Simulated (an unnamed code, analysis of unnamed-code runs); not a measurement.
## V_O-V_O (F2 centre) in Al2O3 (R-3c), charge +2

Wanted: the geometry of V_O-V_O (F2 centre) at charge +2 in Al2O3 (R-3c), and the states that it brings. We take a cell of 80 host atoms with 2 O taken out.

Method: plane-wave PAW DFT, LDA; relaxation and single points of a defect supercell at fixed charge in a uniform background, in the unnamed code.

## (1) Set-up

The cell holds 78 atoms: 32 Al and 46 O. Cell: a = 10.183 Å, b = 10.183 Å, c = 10.183 Å, α = 55.3°, β = 55.3°, γ = 55.3°. It derives from Al2O3 (space group R-3c). Nearest the centre at fractional (0.451, 0.299, 0.875): Al12 at 1.50 Å, Al10 at 1.50 Å, O38 at 2.17 Å, Al51 at 2.29 Å, Al43 at 2.29 Å, O56 at 2.34 Å, O17 at 2.34 Å, O58 at 2.56 Å. The cell carries charge +2.

Structure file:

```xyz
78
Lattice="4.7292 2.7304 8.5944 -4.7292 2.7304 8.5944 0.0000 -5.4609 8.5944" Properties=species:S:1:pos:R:3 pbc="T T T"
Al    0.0000    0.0000   10.9839
Al    0.0000    0.0000    4.5382
Al    0.0000    0.0000    8.3534
Al    0.0000    0.0000    1.9076
O    -0.9181    1.3652    7.5201
O    -0.7232   -1.4777    7.5201
O     1.6414    0.1125    7.5201
O     0.9181   -1.3652    5.3715
O    -1.6414   -0.1125    5.3715
Al    0.0000   -2.7304   15.2811
Al    0.0000   -2.7304    8.8354
Al    0.0000   -2.7304   12.6506
Al    0.0000   -2.7304    6.2048
O    -0.9181   -1.3652   11.8173
O     0.7232   -1.2527    9.6687
O    -0.7232   -4.2082   11.8173
O     1.6414   -2.6179   11.8173
O     0.9181   -4.0956    9.6687
O    -1.6414   -2.8430    9.6687
Al   -2.3646    1.3652   15.2811
Al   -2.3646    1.3652    8.8354
Al   -2.3646    1.3652   12.6506
Al   -2.3646    1.3652    6.2048
O    -3.2828    2.7304   11.8173
O    -1.6414    2.8430    9.6687
O    -3.0879   -0.1125   11.8173
O    -0.7232    1.4777   11.8173
O    -1.4465    0.0000    9.6687
O    -4.0060    1.2527    9.6687
Al   -2.3646   -1.3652   19.5783
Al   -2.3646   -1.3652   13.1325
Al   -2.3646   -1.3652   16.9478
Al   -2.3646   -1.3652   10.5020
O    -3.2828    0.0000   16.1145
O    -1.6414    0.1125   13.9659
O    -3.0879   -2.8430   16.1145
O    -0.7232   -1.2527   16.1145
O    -1.4465   -2.7304   13.9659
O    -4.0060   -1.4777   13.9659
Al    2.3646    1.3652   15.2811
Al    2.3646    1.3652    8.8354
Al    2.3646    1.3652   12.6506
Al    2.3646    1.3652    6.2048
O     1.4465    2.7304   11.8173
O     3.0879    2.8430    9.6687
O     1.6414   -0.1125   11.8173
O     4.0060    1.4777   11.8173
O     3.2828    0.0000    9.6687
O     0.7232    1.2527    9.6687
Al    2.3646   -1.3652   19.5783
Al    2.3646   -1.3652   13.1325
Al    2.3646   -1.3652   16.9478
Al    2.3646   -1.3652   10.5020
O     1.4465    0.0000   16.1145
O     3.0879    0.1125   13.9659
O     1.6414   -2.8430   16.1145
O     4.0060   -1.2527   16.1145
O     3.2828   -2.7304   13.9659
Al    0.0000    2.7304   19.5783
Al    0.0000    2.7304   13.1325
Al    0.0000    2.7304   16.9478
Al    0.0000    2.7304   10.5020
O    -0.9181    4.0956   16.1145
O     0.7232    4.2082   13.9659
O    -0.7232    1.2527   16.1145
O     1.6414    2.8430   16.1145
O     0.9181    1.3652   13.9659
O    -1.6414    2.6179   13.9659
Al    0.0000    0.0000   23.8755
Al    0.0000    0.0000   17.4297
Al    0.0000    0.0000   21.2450
Al    0.0000    0.0000   14.7992
O    -0.9181    1.3652   20.4117
O     0.7232    1.4777   18.2631
O    -0.7232   -1.4777   20.4117
O     1.6414    0.1125   20.4117
O     0.9181   -1.3652   18.2631
O    -1.6414   -0.1125   18.2631
```

Known beforehand: the electronic dielectric constant, (3.26, 3.26, 3.22), and the static one, (9.13, 9.13, 11.02), computed on the host (DFPT, PBEsol, on the LDA cell), and a cell off the functional's own equilibrium shifts the ionic part.

The cell's shortest repeat is 9.5 Å.

## (2) Geometry, LDA

Random displacements of about 0.05 Å break the site symmetry at the start, so that the relaxation can reach a distorted minimum if there is one. Forces are taken at the zone centre alone. The cell holds 2 electrons fewer than the neutral one, with a uniform background that keeps it neutral on the whole.

The input, qp2.relax_smeared/input.yaml:

```yaml
crystal:
  lattice:
    - [2.3646225, 1.36521545, 4.29719609]
    - [-2.3646225, 1.36521545, 4.29719609]
    - [0.0, -2.73043086, 4.2971961]
  atoms:
    - { symbol: Al, position: [0.85202445, 0.85202445, 0.85202445] }
    - { symbol: Al, position: [0.35202445, 0.35202445, 0.35202445] }
    - { symbol: Al, position: [0.64797555, 0.64797555, 0.64797555] }
    - { symbol: Al, position: [0.14797555, 0.14797555, 0.14797555] }
    - { symbol: O, position: [0.5558589, 0.9441411, 0.25] }
    - { symbol: O, position: [0.75, 0.4441411, 0.0558589] }
    - { symbol: O, position: [0.25, 0.5558589, 0.9441411] }
    - { symbol: O, position: [0.9441411, 0.25, 0.5558589] }
    - { symbol: O, position: [0.4441411, 0.0558589, 0.75] }
    - { symbol: O, position: [0.0558589, 0.75, 0.4441411] }
  supercell: [2, 2, 2]
  defects: [{ vacancy: 59 }, { vacancy: 5 }]
total_charge: 2
basis:
  ecutwfc: 420
  xc_grid: 2
hamiltonian:
  xc: lda
kpoints:
  mp_grid: { grid: [1, 1, 1] }
scf:
  occupations: { method: fermi_dirac, width: 0.01 }
  max_iter: 60
output:
  forces: true
  charged_corrections:
    epsilon: [3.26, 3.26, 3.22]
    static_epsilon: [9.13, 9.13, 11.02]
    defect_position: [0.451464, 0.298536, 0.875]
relax:
  f_tol: 0.01
  max_steps: 80
  random_displacement: { amplitude: 0.05, seed: 6579 }
checkpoint:
  write: "../qp2.relax_smeared.run"
  compress: false
  write_wavefunctions: true
  write_every: 100000
```

Launch:

```console
$ dft run input.yaml --threads 4 --pin off --max-ram 14131MiB --backend cpu --events-out ev --progress --plain --runs-dir out
```

Numbers of over 12 decimals in the logs are rounded to 6 here.

The program printed:

```text
[... repeated set-up lines and file paths are left out, and long positions are rounded to six places ...]
Engine: dft, aarch64-unknown-linux-gnu
Pseudopotentials: kind: paw
Pseudopotential: Al, paw, valence charge 3, recommended cutoff 420 eV (normal), Al.paw
Pseudopotential: O, paw, valence charge 6, recommended cutoff 420 eV (normal), O.paw
Functional definition: SPW92
  exchange = slater_x
  correlation = pw_c
Crystal: 78 atoms, lattice volume = 665.870 Å³
Basis set: ecut = 420 eV, 12965 PW (Γ), exchange–correlation on 144×144×144 points (8 copies of the dense FFT grid, shifted against one another)
Bands: 263, of which v1, the nominal top of the filled ones, is band 185 counted from 1 (184 counted from 0)
Symmetry: 1 space group operations
k-points: 1
Non-local potential: Al, projectors of the file, l = 0: 2, l = 1: 2, l = 2: 1
Non-local potential: O, projectors of the file, l = 0: 2, l = 1: 2, l = 2: 1
PAW form: soft (Blöchl's): semilocal exchange-correlation on the pseudo side does not see the compensation charge
PAW frozen core: Al, regenerated for the run's functional, and the local potential with it (the file was generated under x = pbe(κ = 0.804, μ = 0.219515), c = pbe(β = 0.066725))
PAW frozen core: O, regenerated for the run's functional, and the local potential with it (the file was generated under x = pbe(κ = 0.804, μ = 0.219515), c = pbe(β = 0.066725))
PAW one-centre angular grid: Al, 110 points (default); XC on 64 Gauss nodes
PAW one-centre angular grid: O, 110 points (default); XC on 64 Gauss nodes
Initial density: superposition of atomic densities (neutral atoms scaled as one to the charged cell's electrons: chi_scale 0, normalization atom), corrected by the library's trained network
Initial wavefunctions: pseudopotential atomic-orbital guess
Functional: x = slater, c = lda
SCF iter   1: F=—  HF=-42098.545810 eV  |F-HF|=—  |Δ(HF+E_count)|=         —  Δρ=1.21e-2  dr2=5.16e0  ethr=1.77e-3  ⟨swp⟩=6.0  Hψ=1160  notcnv=0  defer=66
preconditioner: auto → Resta (q_TF=auto, 2.474 Å⁻¹)  ε∞=3.6  [insulator: Δε(μ)=1.409 eV  Ē_g=17.167 eV  σ=0.010 eV  W_gap=1.00  n_scr=168 (ndim 8)  ℏωp=27.7 eV  f_vac=0.000  D(μ)=0.00/eV (n_scr^D=0)  ε∞_Penn≈3.6]
SCF iter   2: F=—  HF=-42097.206379 eV  |F-HF|=—  |Δ(HF+E_count)|=    1.34e0  Δρ=7.59e-3  dr2=1.59e0  ethr=1.39e-3  ⟨swp⟩=3.0  Hψ=312  notcnv=0  defer=71
SCF iter   3: F=—  HF=-42096.630354 eV  |F-HF|=—  |Δ(HF+E_count)|=   5.76e-1  Δρ=3.19e-3  dr2=5.93e-2  ethr=4.29e-4  ⟨swp⟩=3.0  Hψ=388  notcnv=0  defer=71
SCF iter   4: F=—  HF=-42096.618373 eV  |F-HF|=—  |Δ(HF+E_count)|=   1.20e-2  Δρ=1.75e-3  dr2=1.51e-2  ethr=1.60e-5  ⟨swp⟩=3.0  Hψ=495  notcnv=0  defer=71
SCF iter   5: F=—  HF=-42096.614677 eV  |F-HF|=—  |Δ(HF+E_count)|=   3.70e-3  Δρ=5.72e-4  dr2=1.76e-3  ethr=4.09e-6  ⟨swp⟩=3.0  Hψ=338  notcnv=0  defer=71
SCF iter   6: F=—  HF=-42096.614838 eV  |F-HF|=—  |Δ(HF+E_count)|=   1.61e-4  Δρ=1.69e-4  dr2=1.79e-4  ethr=4.75e-7  ⟨swp⟩=2.0  Hψ=380  notcnv=0  defer=71
SCF iter   7: F=—  HF=-42096.614795 eV  |F-HF|=—  |Δ(HF+E_count)|=   4.37e-5  Δρ=2.69e-5  dr2=4.18e-6  ethr=4.83e-8  ⟨swp⟩=2.0  Hψ=372  notcnv=0  defer=71
SCF iter   8: F=-42096.614794 eV  HF=-42096.614794 eV  |F-HF|=7.15e-7  |Δ(HF+E_count)|=   3.24e-7  Δρ=1.36e-5  dr2=9.28e-7  ethr=6.76e-10  ⟨swp⟩=4.0  Hψ=749  notcnv=0
SCF 1 converged in 8 iterations: F = -42096.614794 eV  dr2 = 9.28e-7
  greatest PAW one-centre occupation: 0.858 electrons in one spin orbital (limit 2), on the O atom at site 37 (counted from 0), in its partial waves of l = 0
relax step   1: F+E_penalty+E_count = -42096.61479362 eV  Δ(F+E_penalty+E_count) = +0.000e0 eV  max|allowed force component| = 3.491e0 eV/Å  Δτ_max = 0.0000 Å  (8 SCF iters, dr2 threshold 2.50e-6 eV, accepted)
[... the SCF cycles and remarks between the steps are left out from here to the last step ...]
relax step   2: F+E_penalty+E_count = -42099.46279468 eV  Δ(F+E_penalty+E_count) = -2.848e0 eV  max|allowed force component| = 1.309e0 eV/Å  Δτ_max = 0.1317 Å  (6 SCF iters, dr2 threshold 1.00e-4 eV, accepted)
relax step   3: F+E_penalty+E_count = -42100.55104135 eV  Δ(F+E_penalty+E_count) = -1.088e0 eV  max|allowed force component| = 2.309e-1 eV/Å  Δτ_max = 0.1007 Å  (6 SCF iters, dr2 threshold 1.00e-4 eV, accepted)
relax step   4: F+E_penalty+E_count = -42100.56744079 eV  Δ(F+E_penalty+E_count) = -1.640e-2 eV  max|allowed force component| = 5.168e-2 eV/Å  Δτ_max = 0.0213 Å  (5 SCF iters, dr2 threshold 3.33e-6 eV, accepted)
relax step   5: F+E_penalty+E_count = -42100.56920572 eV  Δ(F+E_penalty+E_count) = -1.765e-3 eV  max|allowed force component| = 1.253e-2 eV/Å  Δτ_max = 0.0078 Å  (6 SCF iters, dr2 threshold 1.67e-7 eV, accepted)
SCF iter   1: F=—  HF=-42100.568661 eV  |F-HF|=—  |Δ(HF+E_count)|=         —  Δρ=7.03e-5  dr2=2.94e-5  ethr=9.15e-8  ⟨swp⟩=4.0  Hψ=618  notcnv=0  defer=73
SCF iter   2: F=—  HF=-42100.569268 eV  |F-HF|=—  |Δ(HF+E_count)|=   6.07e-4  Δρ=3.50e-5  dr2=7.38e-6  ethr=7.94e-9  ⟨swp⟩=1.0  Hψ=303  notcnv=0  defer=73
SCF iter   3: F=—  HF=-42100.569266 eV  |F-HF|=—  |Δ(HF+E_count)|=   2.56e-6  Δρ=1.34e-5  dr2=9.01e-7  ethr=1.99e-9  ⟨swp⟩=2.0  Hψ=329  notcnv=0  defer=73
SCF iter   4: F=-42100.569265 eV  HF=-42100.569265 eV  |F-HF|=2.52e-8  |Δ(HF+E_count)|=   2.38e-7  Δρ=3.00e-6  dr2=4.99e-8  ethr=2.70e-11  ⟨swp⟩=3.0  Hψ=840  notcnv=0
SCF 6 converged in 4 iterations: F = -42100.569265 eV  dr2 = 4.99e-8
relax step   6: F+E_penalty+E_count = -42100.56926538 eV  Δ(F+E_penalty+E_count) = -5.966e-5 eV  max|allowed force component| = 3.413e-3 eV/Å  Δτ_max = 0.0014 Å  (4 SCF iters, accepted)
NSCF: frozen V_eff on 1 k-points
the band table was solved once a step of the walk had ended and its energy, with any forces and stress, was formed, with the checks that follow a solve (1289 applications of the Hamiltonian). They found nothing against the state; [...]
SCF converged after 4 iterations
Free energy (F): -42100.569265 eV
Harris-Foulkes:  -42100.569265 eV  (|F-HF|=2.52e-8)
Internal energy: -42100.569265 eV  (E = F + TS)
E sigma→0 (E₀):  -42100.569265 eV
Fermi energy:    10.273250 eV
--- Per-component energies (eV) ---
  E_band       = 401.985655
  E_kinetic    = 9052.491131
  E_local      = -16017.517248  (includes V_loc(G=0)·N_el)
  E_nonlocal   = 2610.946847
  E_hartree    = 5973.203401
  E_xc         = -4671.824552
  E_vxc        = -5328.716108  (∫ρ·V_xc dr)
  E_paw        = -20989.921998  (= ΣΔE_a)
  E_vpaw       = -1861.743314  (= ΣTr[D̂ρ^β])
  E_aug_tail   = 0.118793  (compensation charges beyond the density's cutoff)
  E_ewald      = -18064.306956
  E_core_change = 6.241317  (= ΣΔE_core)
  E_smearing   = -0.000000  (= −TS)
  E_closure    = 0.000000  (closes the sum)
  E_deformation_potential = 37.633080  (in the stress; not in F)
  Σ components = -42100.569265   (vs F -42100.569265, Δ=0.00e0)
--- Forces (eV/Å), atoms counted from 1 ---
  atom   1  Al    -0.00039230    -0.00041165    -0.00010092
  atom   2  Al    -0.00139169    -0.00092003    -0.00029263
  [... 7 atoms left out ...]
  atom  10  Al    -0.00074969    -0.00341291     0.00032945
  [... 1 atom left out ...]
  atom  12  Al    -0.00175173    -0.00006904    -0.00058992
  [... 4 atoms left out ...]
  atom  17  O     -0.00017904    -0.00010467     0.00117166
  [... 20 atoms left out ...]
  atom  38  O      0.00149727     0.00100333    -0.00054846
  [... 4 atoms left out ...]
  atom  43  Al    -0.00028724    -0.00100247     0.00096499
  [... 7 atoms left out ...]
  atom  51  Al     0.00250361     0.00074253    -0.00160050
  [... 4 atoms left out ...]
  atom  56  O      0.00040922     0.00111202     0.00003200
  [... 1 atom left out ...]
  atom  58  O     -0.00014442     0.00053596    -0.00005013
  [... 13 atoms left out ...]
  atom  72  Al    -0.00135837     0.00218220     0.00135091
  [... 6 atoms left out ...]
  max |Σ_I F_I| component: 4.52e-5 eV/Å
--- Charged-cell corrections in eV (Makov–Payne, q = +2.000 e, ε = [9.130, 9.130, 11.020]) ---
  F (periodic)     = -42100.569265  (uncorrected; the corrections below are reported, never added to it)
  E_corr1          = +0.979882  (monopole, q²α_M/2ε̄L, of the cell on which ε is isotropic)
  F Makov-Payne    = -42099.589383  (F + E_corr1; no measured alignment; for a localised charge, not one spread in a band: unchecked)
  no potential alignment in this run, which stands beside a crystal: run the host's input off dft write-host-input, and read the two finished runs by dft place-levels (neither reads a slab, a wire or a sheet, whose cell leaves a vacuum)
--- Band table (eV) ---
  k-point 0: bands = ["-11.6704", "-10.7584", "-10.6227", "-10.5810", [... 255 left out ...] "20.3140", "20.3346", "20.3815", "20.4424"]
--- Relaxed structure (6 steps of the walk, 6 accepted, 0 SCFs on fresh bases) ---
  F+E_penalty+E_count = -42100.56926538 eV   max|allowed force component| = 3.413e-3 eV/Å
  atoms:
    - { symbol: Al, position: [0.425790, 0.427076, 0.424403] }
    - { symbol: Al, position: [0.154569, 0.170107, 0.190714] }
    [... 7 atoms left out ...]
    - { symbol: Al, position: [0.426014, 0.434493, 0.926011] }
    [... 1 atom left out ...]
    - { symbol: Al, position: [0.315533, 0.324011, 0.823136] }
    [... 4 atoms left out ...]
    - { symbol: O, position: [0.470932, 0.125628, 0.779983] }
    [... 20 atoms left out ...]
    - { symbol: O, position: [0.227545, 0.522440, 0.874616] }
    [... 4 atoms left out ...]
    - { symbol: Al, position: [0.590017, 0.068402, 0.071653] }
    [... 7 atoms left out ...]
    - { symbol: Al, position: [0.681514, 0.160067, 0.677603] }
    [... 4 atoms left out ...]
    - { symbol: O, position: [0.624356, 0.279037, 0.969244] }
    [... 1 atom left out ...]
    - { symbol: O, position: [0.724087, 0.025896, 0.874620] }
    [... 13 atoms left out ...]
    - { symbol: Al, position: [0.579872, 0.595373, 0.558534] }
    [... 6 atoms left out ...]
```

Wall time 23 s (4 threads of Arm Neoverse V1, shared host); peak memory 0.84 GiB.

The steps of the relaxation:

```
step  energy less that of the first step (eV)  largest force component (eV/Å)
   1                                   0.0000                          3.4915
   2                                  -2.8480                          1.3089
   3                                  -3.9362                          0.2309
   4                                  -3.9526                          0.0517
   5                                  -3.9544                          0.0125
   6                                  -3.9545                          0.0034
```

The atoms that moved most (Å, from the sites as typed, ahead of the random displacement, the mean shift of all atoms taken out):

```
atom      dx      dy      dz  length
 Al2  -0.073  -0.157  -0.105   0.203
Al72  -0.073   0.157   0.105   0.202
Al43   0.103   0.039   0.073   0.132
Al51   0.102  -0.039  -0.073   0.131
Al10  -0.040   0.021   0.076   0.089
Al12  -0.040  -0.020  -0.076   0.088
 O46  -0.029  -0.053   0.045   0.075
  O7  -0.029   0.053  -0.045   0.075
```

The largest force component ends at 0.0034 eV/Å, within the tolerance of 0.01 eV/Å. The energy fell by 3.95 eV, counted from the randomly displaced start.

The atoms nearest to the centre after the run:

```
atom  distance (Å)
Al10         1.584
Al12         1.590
 O38         2.118
 O56         2.317
 O17         2.323
Al43         2.368
Al51         2.372
 O58         2.579
```

[end of part 1 of 2]

[Logs are printed without paths, hosts, clocks, repeated set-up lines and the standing remarks that a program may print on its own settings, such as how far it seeks lower states.]

[Hosts, paths, dates, database ids (printed as entryN), source tags and the programs' standing remarks are cut or masked in the printed files.]

[A defect's name tells the site on which it was built; relaxed atoms can leave that site.]

[For some hosts the program warned that the k-mesh of the response run may be too coarse for force constants and the static dielectric constant; such warnings are not shown here.]
